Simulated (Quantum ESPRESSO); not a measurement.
# ZrC (Fm-3m): phonons by level of theory, part 5 of 6

How much do the vibrations of ZrC (Fm-3m) move from one level of theory to another?

Quantum ESPRESSO 7.5; DFT LDA, scalar-relativistic, plane waves, PseudoDojo norm-conserving pseudopotentials.

So far, highest optical zone-centre mode (no LO-TO term) (cm⁻¹): step 6 (zone-centre analysis) 448; step 10 (PBEsol PseudoDojo norm-conserving, cell volume +1.8 %) 441; step 15 (PBE PseudoDojo norm-conserving, cell volume +4.4 %) 418; step 21 (PBE D3(BJ) GBRV ultrasoft, cell volume +1.9 %, cutoff 45 Ry) 437; step 26 (Wu-Cohen GBRV ultrasoft, cell volume +2.2 %, cutoff 45 Ry) 436.

The database entry behind the starting cell differs from later determinations by our own check (an axis about 0.7 % long against later determinations), so it need not match the best structure at ambient conditions.

## (27) Check by a frozen phonon, Wu-Cohen GGA, GBRV ultrasoft

Level of this step: DFT Wu-Cohen GGA, scalar-relativistic, plane waves, GBRV ultrasoft pseudopotentials (Quantum ESPRESSO).

The atoms are moved along one mode, by 0.015 Å at most in any Cartesian component, and the restoring forces give its frequency without the response code: a check of the response kernel of this functional.

Contents of frozen.in:

```
&CONTROL
  calculation = 'scf'
  prefix      = 'x'
  outdir      = './tmp'
  pseudo_dir  = './pseudo'
  tprnfor     = .true.
/
&SYSTEM
  ibrav       = 2
  celldm(1)   = 8.83975879
  nat         = 2
  ntyp        = 2
  ecutwfc     = 45.0
  ecutrho     = 270.0
  input_dft   = 'wc'
  occupations = 'smearing'
  smearing    = 'mv'
  degauss     = 0.02
/
&ELECTRONS
  conv_thr         = 1.0d-11
  mixing_beta      = 0.7
  electron_maxstep = 100
/
ATOMIC_SPECIES
 Zr     91.2240  Zr.upf
 C      12.0110  C.upf
ATOMIC_POSITIONS crystal
 Zr     0.500422220   0.499577780   0.500422220
 C     -0.003206636   0.003206636  -0.003206636
K_POINTS automatic
 16 16 16 0 0 0
```

Started as:

```console
> OMP_NUM_THREADS=1 mpirun -n 4 pw.x -nk 4 -in frozen.in > frozen.out
```

What it wrote:

```text
[banners, grids, parts of the stress and lines that vanish by symmetry left out]
[banner, memory and clock lines left out]
Program PWSCF v.7.5

[...]
Exchange-correlation= WC
                           (   1   4  11   4   0   0   0)
[...]
kinetic-energy cutoff     =      45.0000  Ry
     charge density cutoff     =     270.0000  Ry
     scf convergence threshold =      1.0E-11
[...]
Exchange-correlation= WC
                           (   1   4  11   4   0   0   0)
[...]
8 Sym. Ops. (no inversion) found
[...]
number of k points=   349  Marzari-Vanderbilt smearing, width (Ry)=  0.0200
[...]
End of self-consistent calculation
[...]
the Fermi energy is    15.1572 ev
!    total energy              =    -110.69400588 Ry
[...]
convergence has been achieved in  16 iterations
[...]
atom    1 type  1   force =     0.00490121    0.00000000   -0.00000000
     atom    2 type  2   force =    -0.00490121   -0.00000000    0.00000000
     Total force =     0.006931     Total SCF correction =     0.000000

     XML data file, charge density, pseudopotentials, collected wavefunctions
```

The job ended after 28 s (4 MPI ranks of Arm Neoverse V1, shared host; 1.9 min of CPU time).

This step gave:

```
frequency from the forces      : 436.1 cm⁻¹
frequency from linear response : 436.4 cm⁻¹
```

The forces give 436.1 cm⁻¹ against 436.4 cm⁻¹ from linear response after the sum rule.

## (28) Relaxation, vdW-DF-cx, GBRV ultrasoft

The potential files stay those of the level before; they were made for another functional, which input_dft overrides.

This step: DFT vdW-DF-cx, scalar-relativistic, plane waves, GBRV ultrasoft pseudopotentials (Quantum ESPRESSO 7.5).

Contents of relax.in:

```
&CONTROL
  calculation   = 'vc-relax'
  prefix        = 'x'
  outdir        = './tmp'
  pseudo_dir    = './pseudo'
  tprnfor       = .true.
  tstress       = .true.
  forc_conv_thr = 2.0d-05
  etot_conv_thr = 1.0d-07
  nstep         = 40
/
&SYSTEM
  ibrav       = 2
  celldm(1)   = 8.77484623
  nat         = 2
  ntyp        = 2
  ecutwfc     = 54
  ecutrho     = 324.0
  input_dft   = 'vdw-df-cx'
  occupations = 'smearing'
  smearing    = 'mv'
  degauss     = 0.02
/
&ELECTRONS
  conv_thr         = 1.0d-11
  mixing_beta      = 0.7
  electron_maxstep = 100
/
&IONS
/
&CELL
  press_conv_thr = 0.2
/
ATOMIC_SPECIES
 Zr     91.2240  Zr.upf
 C      12.0110  C.upf
ATOMIC_POSITIONS crystal
 Zr     0.500000000   0.500000000   0.500000000
 C      0.000000000   0.000000000   0.000000000
K_POINTS automatic
 16 16 16 0 0 0
```

Started as:

```console
> OMP_NUM_THREADS=1 mpirun -n 4 pw.x -nk 4 -in relax.in > relax.out
```

What it wrote:

```text
[banners, grids, parts of the stress and lines that vanish by symmetry left out]
[banner, memory and clock lines left out]
Program PWSCF v.7.5

[...]
Exchange-correlation= VDW-DF-CX
                           (   1   4  27   0   1   0   0)
[...]
kinetic-energy cutoff     =      54.0000  Ry
     charge density cutoff     =     324.0000  Ry
     scf convergence threshold =      1.0E-11
[...]
energy convergence thresh.=      1.0E-07
     force convergence thresh. =      2.0E-05
     press convergence thresh. =      2.0E-01
     Exchange-correlation= VDW-DF-CX
                           (   1   4  27   0   1   0   0)
[...]
48 Sym. Ops., with inversion, found
[...]
number of k points=   145  Marzari-Vanderbilt smearing, width (Ry)=  0.0200
[...]
End of self-consistent calculation
[...]
scf convergence threshold =      1.0E-13
[...]
press convergence thresh. =      2.0E-01
     Exchange-correlation= VDW-DF-CX
                           (   1   4  27   0   1   0   0)
[...]
48 Sym. Ops., with inversion, found
[...]
number of k points=   145  Marzari-Vanderbilt smearing, width (Ry)=  0.0200
[...]
c_bands:  1 eigenvalues not converged
[...]
End of self-consistent calculation
[...]
the Fermi energy is    15.1579 ev
!    total energy              =    -110.75041750 Ry
[...]
convergence has been achieved in  16 iterations
[...]
atom    1 type  1   force =    -0.00000000   -0.00000000   -0.00000000
     atom    2 type  2   force =     0.00000000    0.00000000   -0.00000000
     Total force =     0.000000     Total SCF correction =     0.000000
[...]
total   stress  (Ry/bohr**3)                   (kbar)     P=       -0.00
[...]
XML data file, charge density, pseudopotentials, collected wavefunctions
```

Run time: 71 s. Hardware: 4 MPI ranks.

Step by step:

```tsv
step	energy less that of the first step (eV)	largest force (eV/Å)	pressure (GPa)	volume (Å³)
1	0.0000	0.0000	5.66	25.03
2	-0.0096	0.0000	-1.28	25.76
3	-0.0102	0.0000	-0.04	25.62
4	-0.0102	0.0000	0.00	25.62
5	-0.0102	0.0000	0.00	25.62
```

```tsv
conventional cell, symmetrised	before	after	change
a (Å)	4.643	4.679	+0.8 %
b (Å)	4.643	4.679	+0.8 %
c (Å)	4.643	4.679	+0.8 %
volume (Å³/atom)	12.52	12.81	+2.3 %
```

The relaxed structure:

```cif
data_structure
_symmetry_space_group_name_H-M 'P 1'
_symmetry_Int_Tables_number 1
_cell_length_a 3.3089
_cell_length_b 3.3089
_cell_length_c 3.3089
_cell_angle_alpha 60.000
_cell_angle_beta 60.000
_cell_angle_gamma 60.000
_cell_volume 25.62
loop_
_atom_site_label
_atom_site_type_symbol
_atom_site_fract_x
_atom_site_fract_y
_atom_site_fract_z
_atom_site_occupancy
Zr1 Zr 0.50000 0.50000 0.50000 1
C2 C 0.00000 0.00000 0.00000 1
```

This step gave:

```
volume per atom : 12.81 Å³
pressure        : 0 GPa
```

The volume changes by +2.3 % from the cell with which this run began.

## (29) Self-consistent run for the response, vdW-DF-cx, GBRV ultrasoft

Contents of scf.in:

```
&CONTROL
  calculation = 'scf'
  prefix      = 'x'
  outdir      = './tmp'
  pseudo_dir  = './pseudo'
  tprnfor     = .true.
  tstress     = .true.
/
&SYSTEM
  ibrav       = 2
  celldm(1)   = 8.84285969
  nat         = 2
  ntyp        = 2
  ecutwfc     = 45.0
  ecutrho     = 270.0
  input_dft   = 'vdw-df-cx'
  occupations = 'smearing'
  smearing    = 'mv'
  degauss     = 0.02
/
&ELECTRONS
  conv_thr         = 1.0d-12
  mixing_beta      = 0.7
  electron_maxstep = 100
/
ATOMIC_SPECIES
 Zr     91.2240  Zr.upf
 C      12.0110  C.upf
ATOMIC_POSITIONS crystal
 Zr     0.500000000   0.500000000   0.500000000
 C      0.000000000   0.000000000   0.000000000
K_POINTS automatic
 16 16 16 0 0 0
```

Started as:

```console
> OMP_NUM_THREADS=1 mpirun -n 4 pw.x -nk 4 -in scf.in > scf.out
```

What it wrote:

```text
[banners, grids, parts of the stress and lines that vanish by symmetry left out]
[banner, memory and clock lines left out]
Program PWSCF v.7.5

[...]
Exchange-correlation= VDW-DF-CX
                           (   1   4  27   0   1   0   0)
[...]
kinetic-energy cutoff     =      45.0000  Ry
     charge density cutoff     =     270.0000  Ry
     scf convergence threshold =      1.0E-12
[...]
Exchange-correlation= VDW-DF-CX
                           (   1   4  27   0   1   0   0)
[...]
48 Sym. Ops., with inversion, found
[...]
number of k points=   145  Marzari-Vanderbilt smearing, width (Ry)=  0.0200
[...]
End of self-consistent calculation
[...]
the Fermi energy is    15.1580 ev
!    total energy              =    -110.75030530 Ry
[...]
convergence has been achieved in  17 iterations
[...]
atom    1 type  1   force =     0.00000000    0.00000000    0.00000000
     atom    2 type  2   force =     0.00000000    0.00000000    0.00000000
     Total force =     0.000000     Total SCF correction =     0.000000
[...]
total   stress  (Ry/bohr**3)                   (kbar)     P=       -0.61
[...]
XML data file, charge density, pseudopotentials, collected wavefunctions
```

It took 30 s on 4 MPI ranks; 2 min of CPU time.

This step gave:

| Quantity | Value |
| --- | --- |
| pressure | -0.061 GPa |

## (30) Zone-centre response, vdW-DF-cx, GBRV ultrasoft

It starts from a fresh copy of the ground state of step 29.

Contents of ph.in:

```
phonons
&INPUTPH
  prefix       = 'x'
  outdir       = './tmp'
  fildyn       = 'g.dyn'
  tr2_ph       = 1.0d-18
  alpha_mix(1) = 0.4
  nmix_ph      = 8
/
0.000000000000 0.000000000000 0.000000000000
```

Started as:

```console
> OMP_NUM_THREADS=1 mpirun -n 4 ph.x -nk 4 -in ph.in > ph.out
```

What it wrote:

```text
[banners, grids, parts of the stress and lines that vanish by symmetry left out]
[banner, memory and clock lines left out]
Program PHONON v.7.5

[...]
Exchange-correlation= VDW-DF-CX
                           (   1   4  27   0   1   0   0)
[...]
kinetic-energy cut-off    =      45.0000  Ry
     charge density cut-off    =     270.0000  Ry
     convergence threshold     =      1.0E-18
[...]
Exchange-correlation= VDW-DF-CX
                           (   1   4  27   0   1   0   0)
[...]
q = (   0.0000000   0.0000000   0.0000000 )
     49 Sym.Ops. (with q -> -q+G )
     G cutoff =  534.7977  (  12939 G-vectors)     FFT grid: ( 36, 36, 36)
     G cutoff =  356.5318  (   7119 G-vectors)  smooth grid: ( 27, 27, 27)
     number of k points=   145  Marzari-Vanderbilt smearing, width (Ry)=  0.0200
[...]
Mode symmetry, O_h (m-3m)  point group:
[...]
Representation #   1 modes #   1   2   3
[...]
End of self-consistent calculation
     Convergence has been achieved
     Representation #   2 modes #   4   5   6
[...]
End of self-consistent calculation
     Convergence has been achieved
[...]
q = (    0.000000000   0.000000000   0.000000000 )
[...]
freq (    1) =       0.261278 [THz] =       8.715282 [cm-1]
     freq (    2) =       0.261278 [THz] =       8.715282 [cm-1]
     freq (    3) =       0.261278 [THz] =       8.715282 [cm-1]
     freq (    4) =      13.145851 [THz] =     438.498383 [cm-1]
     freq (    5) =      13.145851 [THz] =     438.498383 [cm-1]
     freq (    6) =      13.145851 [THz] =     438.498383 [cm-1]
[...]
Mode symmetry, O_h (m-3m)  point group:
     freq (   1-   3) =          8.7  [cm-1]   --> T_1u G_15  G_4- I
     freq (   4-   6) =        438.5  [cm-1]   --> T_1u G_15  G_4- I
```

Elapsed: 2.4 min, on 4 MPI ranks.

Numbers from this step:

```
largest acoustic frequency at the zone centre before the sum rule : 8.72 cm⁻¹
highest optical zone-centre mode (no LO-TO term)                  : 438.5 cm⁻¹
lowest optical zone-centre mode                                   : 438.5 cm⁻¹
```

The acoustic modes at Γ come out as far as 8.7 cm⁻¹ from zero, where they should vanish, a small numerical error.

## (31) Modes with the sum rule, vdW-DF-cx, GBRV ultrasoft

Contents of dynmat.in:

```
&INPUT
  fildyn = 'g.dyn'
  asr    = 'simple'
  fileig = 'dynmat.eig'
/
```

Started as:

```console
> dynmat.x -in dynmat.in > dynmat.out
```

What it wrote:

```text
[banner, memory and clock lines left out]
Program DYNMAT v.7.5

     Reading Dynamical Matrix from file g.dyn
     ...Force constants read
     ...epsilon and Z* not read (not found on file)
     A direction for q was not specified:TO-LO splitting will be absent

     Polarizability (A^3 units)
     multiply by 1.000000 for Clausius-Mossotti correction
         0.000000    0.000000    0.000000
         0.000000    0.000000    0.000000
         0.000000    0.000000    0.000000

     IR activities are in (D/A)^2/amu units

# mode   [cm-1]    [THz]      IR
    1     -0.00   -0.0000    0.0000
    2      0.00    0.0000    0.0000
    3      0.00    0.0000    0.0000
    4    438.09   13.1335    0.0000
    5    438.09   13.1335    0.0000
    6    438.09   13.1335    0.0000
```

The job ended after 0.47 s (1 thread).

This step gave:

```
highest optical zone-centre mode (no LO-TO term) : 438.1 cm⁻¹
lowest optical zone-centre mode                  : 438.1 cm⁻¹
```

Unit eigenvectors of the mass-weighted matrix after the sum rule; no LO-TO term. The modes at Γ (shares of kinetic energy by element, %):

```tsv
mode	frequency (cm⁻¹)	symmetry	Zr %	C %
1	0.0	acoustic	88	12
2	0.0	acoustic	88	12
3	0.0	acoustic	88	12
4	438.1	T1u	12	88
5	438.1	T1u	12	88
6	438.1	T1u	12	88
```

With vdW-DF-cx and GBRV ultrasoft the highest optical mode lies at 438 cm⁻¹, -2.3 % from the first level, in a cell 2.3 % larger.

## (32) Check by a frozen phonon, vdW-DF-cx, GBRV ultrasoft

The atoms are moved along one mode, by 0.015 Å at most in any Cartesian component, and the restoring forces give its frequency without the response code: a check of the response kernel of this functional.

frozen.in: that of step 27 with these lines changed.

```diff
@@ -9,3 +9,3 @@
   ibrav       = 2
-  celldm(1)   = 8.83975879
+  celldm(1)   = 8.84285969
   nat         = 2
@@ -14,3 +14,3 @@
   ecutrho     = 270.0
-  input_dft   = 'wc'
+  input_dft   = 'vdw-df-cx'
   occupations = 'smearing'
@@ -28,4 +28,4 @@
 ATOMIC_POSITIONS crystal
- Zr     0.500422220   0.499577780   0.500422220
- C     -0.003206636   0.003206636  -0.003206636
+ Zr     0.499577928   0.499577928   0.500422072
+ C      0.003205512   0.003205512  -0.003205512
 K_POINTS automatic
```

Started as:

```console
> OMP_NUM_THREADS=1 mpirun -n 4 pw.x -nk 4 -in frozen.in > frozen.out
```

What it wrote:

```text
[banners, grids, parts of the stress and lines that vanish by symmetry left out]
[banner, memory and clock lines left out]
Program PWSCF v.7.5

[...]
Exchange-correlation= VDW-DF-CX
                           (   1   4  27   0   1   0   0)
[...]
kinetic-energy cutoff     =      45.0000  Ry
     charge density cutoff     =     270.0000  Ry
     scf convergence threshold =      1.0E-11
[...]
Exchange-correlation= VDW-DF-CX
                           (   1   4  27   0   1   0   0)
[...]
8 Sym. Ops. (no inversion) found
[...]
number of k points=   349  Marzari-Vanderbilt smearing, width (Ry)=  0.0200
[...]
End of self-consistent calculation
[...]
the Fermi energy is    15.1594 ev
!    total energy              =    -110.75022603 Ry
[...]
convergence has been achieved in  14 iterations
[...]
atom    1 type  1   force =     0.00000000    0.00000000    0.00494005
     atom    2 type  2   force =    -0.00000000   -0.00000000   -0.00494005
     Total force =     0.006986     Total SCF correction =     0.000000

     XML data file, charge density, pseudopotentials, collected wavefunctions
```

The job ended after 40 s (4 MPI ranks; 2.7 min of CPU time).

Numbers from this step:

- frequency from the forces: 437.8 cm⁻¹
- frequency from linear response: 438.1 cm⁻¹

The forces give 437.8 cm⁻¹ against 438.1 cm⁻¹ from linear response after the sum rule and 438.5 cm⁻¹ before it.

## (33) Relaxation, LDA, JTH PAW

The potential files change with the level, under the same file names as before.

This step: DFT LDA, scalar-relativistic, plane waves, JTH PAW pseudopotentials (Quantum ESPRESSO 7.5).

relax.in: that of step 28 with these lines changed.

```diff
@@ -16,5 +16,4 @@
   ntyp        = 2
-  ecutwfc     = 54
-  ecutrho     = 324.0
-  input_dft   = 'vdw-df-cx'
+  ecutwfc     = 60
+  ecutrho     = 300.0
   occupations = 'smearing'
```

Started as:

```console
> OMP_NUM_THREADS=1 mpirun -n 4 pw.x -nk 4 -in relax.in > relax.out
```

What it wrote:

```text
[banners, grids, parts of the stress and lines that vanish by symmetry left out]
[banner, memory and clock lines left out]
Program PWSCF v.7.5

[...]
kinetic-energy cutoff     =      60.0000  Ry
     charge density cutoff     =     300.0000  Ry
     scf convergence threshold =      1.0E-11
[...]
energy convergence thresh.=      1.0E-07
     force convergence thresh. =      2.0E-05
     press convergence thresh. =      2.0E-01
     Exchange-correlation= SLA PW NOGX NOGC
                           (   1   4   0   0   0   0   0)
[...]
48 Sym. Ops., with inversion, found
[...]
number of k points=   145  Marzari-Vanderbilt smearing, width (Ry)=  0.0200
[...]
End of self-consistent calculation
[...]
the Fermi energy is    15.0732 ev
!    total energy              =    -317.23927433 Ry
[...]
press convergence thresh. =      2.0E-01
     Exchange-correlation= SLA PW NOGX NOGC
                           (   1   4   0   0   0   0   0)
[...]
48 Sym. Ops., with inversion, found
[...]
number of k points=   145  Marzari-Vanderbilt smearing, width (Ry)=  0.0200
[...]
c_bands:  1 eigenvalues not converged
     c_bands:  1 eigenvalues not converged
[...]
End of self-consistent calculation
[...]
the Fermi energy is    15.1074 ev
!    total energy              =    -317.23927899 Ry
[...]
convergence has been achieved in  21 iterations
[...]
atom    1 type  1   force =    -0.00000000   -0.00000000    0.00000000
     atom    2 type  2   force =     0.00000000    0.00000000   -0.00000000
     Total force =     0.000000     Total SCF correction =     0.000000
[...]
total   stress  (Ry/bohr**3)                   (kbar)     P=        0.00
[...]
XML data file, charge density, pseudopotentials, collected wavefunctions
```

Elapsed: 50 s, on 4 MPI ranks.

Little changed from the start: no atom moved by 0.005 Å and no cell edge by 0.1 %.

This step gave:

```
volume per atom : 12.49 Å³
pressure        : 0 GPa
```

(Part 5 of 6 ends here.)

[Host names and launcher messages were left out of these logs when they were recorded.]

[Logs are printed without paths, hosts, clocks, repeated set-up lines and the standing remarks that a program may print on its own settings, such as how far it seeks lower states.]

[Hosts, paths, dates, database ids (printed as entryN), source tags and the programs' standing remarks are cut or masked in the printed files.]
